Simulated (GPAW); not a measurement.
# Second-order optical response of AgI

Wanted: χ(2) of AgI below and across the gap. The cell comes from an older database entry, whose edges can differ from later determinations, mostly by under a per cent.

Program: GPAW 26.7.0. Level of theory: DFT, LDA, plane-wave PAW (GPAW data sets), scalar-relativistic, independent-particle second-harmonic generation. Results are calculated unless marked as measured.

The database entry behind the starting cell differs from later determinations by our own check (about 0.3 % short), so it need not match the best structure at ambient conditions.

## (1) The structure

The structure is cubic, space group F-43m (No. 216). Conventional cell: a = 6.473 Å, b = 6.473 Å, c = 6.473 Å, α = 90.00°, β = 90.00°, γ = 90.00°. I has 4 Ag at 2.80 Å nearest. Ag has 4 I at 2.80 Å nearest. Farther neighbours and most contacts between anions are not listed.

## (2) Ground state

The self-consistent density comes first; it also tells whether there is a gap, which decides the occupations and the need for a Drude term.

This step: DFT, LDA, plane-wave PAW (GPAW data sets), scalar-relativistic, ground state (GPAW 26.7.0).

The input, gs.py:

```python
from ase import Atoms
from ase.dft.bandgap import bandgap
from gpaw import GPAW, PW, FermiDirac

atoms = Atoms(['I', 'Ag'],
              cell=[[0.000000000000, 3.236500000000, 3.236500000000],
                    [3.236500000000, 0.000000000000, 3.236500000000],
                    [3.236500000000, 3.236500000000, 0.000000000000]],
              scaled_positions=[[0.750000000000, 0.750000000000, 0.750000000000],
                                [0.000000000000, 0.000000000000, 0.000000000000]],
              pbc=[True, True, True])
atoms.calc = GPAW(mode=PW(500), xc='LDA', kpts={'size': (6, 6, 6), 'gamma': True},
                  occupations=FermiDirac(0.05), maxiter=150, txt='gs.txt')
print('energy (eV)', atoms.get_potential_energy())
print('Fermi level (eV)', atoms.calc.get_fermi_level())
print('valence electrons', atoms.calc.get_number_of_electrons())
print('gap (eV)', bandgap(atoms.calc, output=None)[0])
print('direct gap (eV)', bandgap(atoms.calc, direct=True, output=None)[0])
atoms.calc.write('gs.gpw')
```

On the command line:

```
$ OMP_NUM_THREADS=1 python gs.py
```

Numbers of over 12 decimals in the logs are rounded to 6 here.

Output:

```text
__  _  _
 | _ |_)|_||  |
 |__||  | ||/\| - 26.7.0

Versions:
  Python: 3.12.14
  ASE:    3.29.0
  Numpy:  2.5.5
  Scipy:  1.18.1
  Libxc:  7.0.0

Input parameters:
  mode=PW(ecut=500.0),
  kpts=MonkhorstPack(size=(6, 6, 6), gamma=True),
  maxiter=150,
  occupations=Occupations(name='fermi-dirac', width=0.05, fixmagmom=False),
  xc=XC(name='LDA')

Diagonalizing LCAO Hamiltonian
Converting LCAO to pw mode

[...]
|          4 |        -1.472 |     2.000 |
|          5 |        -1.472 |     2.000 |
[...]
|         14 |         8.463 |     0.000 |
|         15 |         8.463 |     0.000 |

Gap: 1.054 eV
Transition (v -> c):
  (s=0, k=0, n=11, [0.00, 0.00, 0.00]) -> (s=0, k=0, n=12, [0.00, 0.00, 0.00])
No difference between direct/indirect transitions

--- standard output ---
energy (eV) -6.187227
Fermi level (eV) 3.393835
valence electrons 24.0
gap (eV) 1.054118
direct gap (eV) 1.054118
[key lines of the parts left out:]
Converged in 8 steps
Free energy:      -6.187228
dipole moment: (-15.191883, -15.191883, -15.191883)  # |e|*Ang
```

Run time: 5.9 s. Hardware: 1 thread of Arm Neoverse V2, shared host; peak memory 0.14 GiB.

Numbers from this step:

```
energy                 : -6.187 eV
Fermi energy           : 3.394 eV
gap on the k-mesh      : 1.054 eV
direct gap on the mesh : 1.054 eV
electrons              : 24
```

There is a gap, 1.05 eV on this mesh (points off the mesh can give less).

## (3) Momentum matrix elements

Second-order sums need momentum matrix elements between all pairs of bands on a mesh that isn't folded by the point group.

This step: DFT, LDA, plane-wave PAW (GPAW data sets), scalar-relativistic, bands at fixed density, momentum matrix elements (GPAW 26.7.0).

The input, nlo.py:

```python
from ase.dft.bandgap import bandgap
from gpaw import GPAW, FermiDirac
from gpaw.nlopt.matrixel import make_nlodata

calc = GPAW('gs.gpw').fixed_density(kpts={'size': (8, 8, 8), 'gamma': False}, nbands=28, convergence={'bands': 22},
                                    occupations=FermiDirac(0.001), symmetry={'point_group': False, 'time_reversal': True}, txt='nlo.txt')
print('gap (eV)', bandgap(calc, output=None)[0])
print('direct gap (eV)', bandgap(calc, direct=True, output=None)[0])
print('top band over the Fermi level (eV)', min(calc.get_eigenvalues(kpt=k)[21] for k in range(len(calc.get_ibz_k_points()))) - calc.get_fermi_level())
calc.write('nlo.gpw', mode='all')
make_nlodata('nlo.gpw', ni=0, nf=22).write('mml.npz')
```

On the command line:

```
$ OMP_NUM_THREADS=1 python nlo.py
```

Output:

```text
Diagonalizing LCAO Hamiltonian
Converting LCAO to pw mode
convergence criteria:
- Maximum integral of absolute [eigenst]ate change: 4e-08 eV^2 / valence electron
maximum number of iterations: 150

SCF iterations
|iter     |      energy | eigst |  dens |
|iter:   1||             | +2.25 |       |
|iter:   2||             | +0.35 |       |
|iter:   3||             | -1.85 |       |
|iter:   4||             | -3.64 |       |
|iter:   5||             | -5.51 |       |
|iter:   6||             | -7.00 |       |
|iter:   7||             | -7.78c|       |
SCF steps: 7
  __  _  _
[...]
Versions:
  Python: 3.12.14
  ASE:    3.29.0
  Numpy:  2.5.5
  Scipy:  1.18.1
  Libxc:  7.0.0

Input parameters:
  mode=PW(ecut=500.0),
  convergence={'bands': 22},
  gpts=array([24, 24, 24]),
  kpts=MonkhorstPack(size=(8, 8, 8), gamma=False),
  maxiter=150,
  nbands=28,
  occupations=Occupations(name='fermi-dirac', width=0.001, fixmagmom=False),
  parallel={},
  symmetry=Symmetry(point_group=False),
  xc=XC(name='LDA')

--- standard output ---
gap (eV) 1.323643
direct gap (eV) 1.323643
top band over the Fermi level (eV) 10.879837
At least 0.01 GB of memory is required on master.
Calculating momentum matrix elements for spin channel 0.
7.616394s |----------------------------------------| Time: 3.758s
```

Elapsed: 2 min, on 1 thread; peak memory 0.48 GiB.

Read-outs, printed or worked out from the files:

| Property | Result |
| --- | --- |
| direct gap on the mesh | 1.324 eV |

## (4) Second-harmonic generation

χ(2) couples two photons to one and vanishes in a crystal with a centre of inversion.

This step: DFT, LDA, plane-wave PAW (GPAW data sets), scalar-relativistic, independent-particle second-harmonic generation (GPAW 26.7.0).

The input, shg.py:

```python
import numpy as np
from gpaw.mpi import world
from gpaw.nlopt.basic import NLOData
from gpaw.nlopt.shg import get_shg

nlodata = NLOData.load('mml.npz', comm=world)
w = np.linspace(0.05, 6, 121)
for pol in ['xyz']:
    x = get_shg(nlodata, freqs=w, eta=0.1, pol=pol, eshift=0.5, gauge='lg', out_name=f'shg_{pol}.npy')
    np.savetxt(f'shg_{pol}.txt', np.c_[w, x[1].real * 1e12, x[1].imag * 1e12], fmt='%.5g', header='eV, Re and Im chi(2) in pm/V')
```

On the command line:

```
$ OMP_NUM_THREADS=1 python shg.py
```

Output:

```text

--- standard output ---
Calculating SHG spectrum (in 1 cores).
Calculation in the lg gauge for element xyz.
At least 34.03 MB of memory is required.
24.909607s |----------------------------------------| Time: 12.349s
```

Run time: 13 s. Hardware: 1 thread; peak memory 0.1 GiB.

Read-outs, printed or worked out from the files:

| Quantity | Value |
| --- | --- |
| largest chi(2) component at low energy | 18.88 pm/V |
| largest chi(2) at a resonance | 114.8 pm/V |

The |χ(2)(−2ω;ω,ω)|, xyz by pump photon energy:

| pump photon energy (eV) | \|χ(2)(−2ω;ω,ω)\|, xyz (pm/V) |
| --- | --- |
| 0.25 | 19.6 |
| 0.50 | 22.4 |
| 0.75 | 30.7 |
| 1.00 | 23.6 |
| 1.25 | 25.2 |
| 1.50 | 30.2 |
| 1.75 | 43.6 |
| 2.00 | 62.2 |
| 2.25 | 57.3 |
| 2.50 | 46.2 |
| 2.75 | 48.3 |
| 3.00 | 96.8 |
| 3.25 | 105 |
| 3.50 | 59.6 |
| 3.75 | 105 |
| 4.00 | 13.2 |
| 4.25 | 31.6 |
| 4.50 | 39.0 |
| 4.75 | 51.0 |
| 5.00 | 45.9 |
| 5.25 | 62.7 |
| 5.50 | 35.8 |
| 5.75 | 45.8 |
| 6.00 | 26.9 |

## (5) Shift current

The shift current is the intrinsic part of the bulk photovoltaic effect.

This step: DFT, LDA, plane-wave PAW (GPAW data sets), scalar-relativistic, independent-particle shift current (GPAW 26.7.0).

The input, shift.py:

```python
import numpy as np
from ase.units import Ha
from gpaw.mpi import world
from gpaw.nlopt.basic import NLOData
from gpaw.nlopt.shift import get_shift

nlodata = NLOData.load('mml.npz', comm=world)
w = np.linspace(0.0, 8, 121)
for pol in ['xyz']:
    x = get_shift(nlodata, freqs=w, eta=0.2, pol=pol, eshift=0.5 / Ha, Etol=0.01, out_name=f'shift_{pol}.npy')
    np.savetxt(f'shift_{pol}.txt', np.c_[w, x[1].real * 1e6], fmt='%.5g', header='eV, sigma in uA/V^2')
```

On the command line:

```
$ OMP_NUM_THREADS=1 python shift.py
```

Output:

```text

--- standard output ---
Calculating shift current (in 1 cores).
Calculation for element xyz.
At least 34.03 MB of memory is required.
0.865540s |----------------------------------------| Time: 0.384s
```

It took 0.98 s on 1 thread; peak memory 0.1 GiB.

Numbers from this step:

```
largest shift conductivity in size : 40.49 uA/V²
```

The shift-current conductivity, xyz by photon energy:

photon energy (eV), shift-current conductivity, xyz (uA/V²) and a bar:
```
      0.0        0.0 
      0.2        0.0 
      0.4        0.0 
      0.6        0.1 
      0.8        0.1 
      1.0        0.1 
      1.2        0.1 
      1.4        0.2 
      1.6        0.3 
      1.8        0.4 
      2.0        0.5 
      2.2        0.9 #
      2.4        1.4 #
      2.6        1.3 #
      2.8        1.6 #
      3.0        1.7 #
      3.2        2.8 ##
      3.4        3.5 ###
      3.6        3.5 ###
      3.8        4.0 ###
      4.0        4.9 ####
      4.2        5.4 ####
      4.4        4.5 ####
      4.6        4.1 ###
      4.8        4.4 ####
      5.0        4.6 ####
      5.2        5.1 ####
      5.4        5.6 #####
      5.6        6.1 #####
      5.8        9.4 ########
      6.0       12.3 ##########
      6.2       18.8 ################
      6.4       21.5 ##################
      6.6       23.0 ###################
      6.8       36.4 ##############################
      7.0       35.5 #############################
      7.2       25.2 #####################
      7.4       18.7 ###############
      7.6       14.9 ############
      7.8       12.6 ##########
      8.0       11.3 #########
```

## (6) Results

| Item | Value |
| --- | --- |
| largest chi(2) component at low energy (second-harmonic generation, xyz, scissors 0.5 eV) | 18.9 pm/V |
| largest shift conductivity in size (shift current, scissors 0.5 eV) | 40.5 uA/V² |

**Reading.** The largest component at low energy is 18.9 pm/V with a scissors shift of 0.5 eV; the highest resonance of the components run reaches 115 pm/V on the program's fine grid, a height that hangs on mesh and broadening. Heights and fine structure depend on the k-mesh and the broadening typed. These are independent-particle sums without local fields or excitons; the scissors shift is typed, and χ(2) falls as the gap grows. Spin-orbit coupling is left out although heavy atoms are present. Second-order sums converge slowly in k, and this mesh is coarse, so single components can be off by a large factor.

[Machine, clock and banner lines and Python warnings are left out of the logs.]

[Logs are printed without paths, hosts, clocks, repeated set-up lines and the standing remarks that a program may print on its own settings, such as how far it seeks lower states.]

[Hosts, paths, dates, database ids (printed as entryN), source tags and the programs' standing remarks are cut or masked in the printed files.]
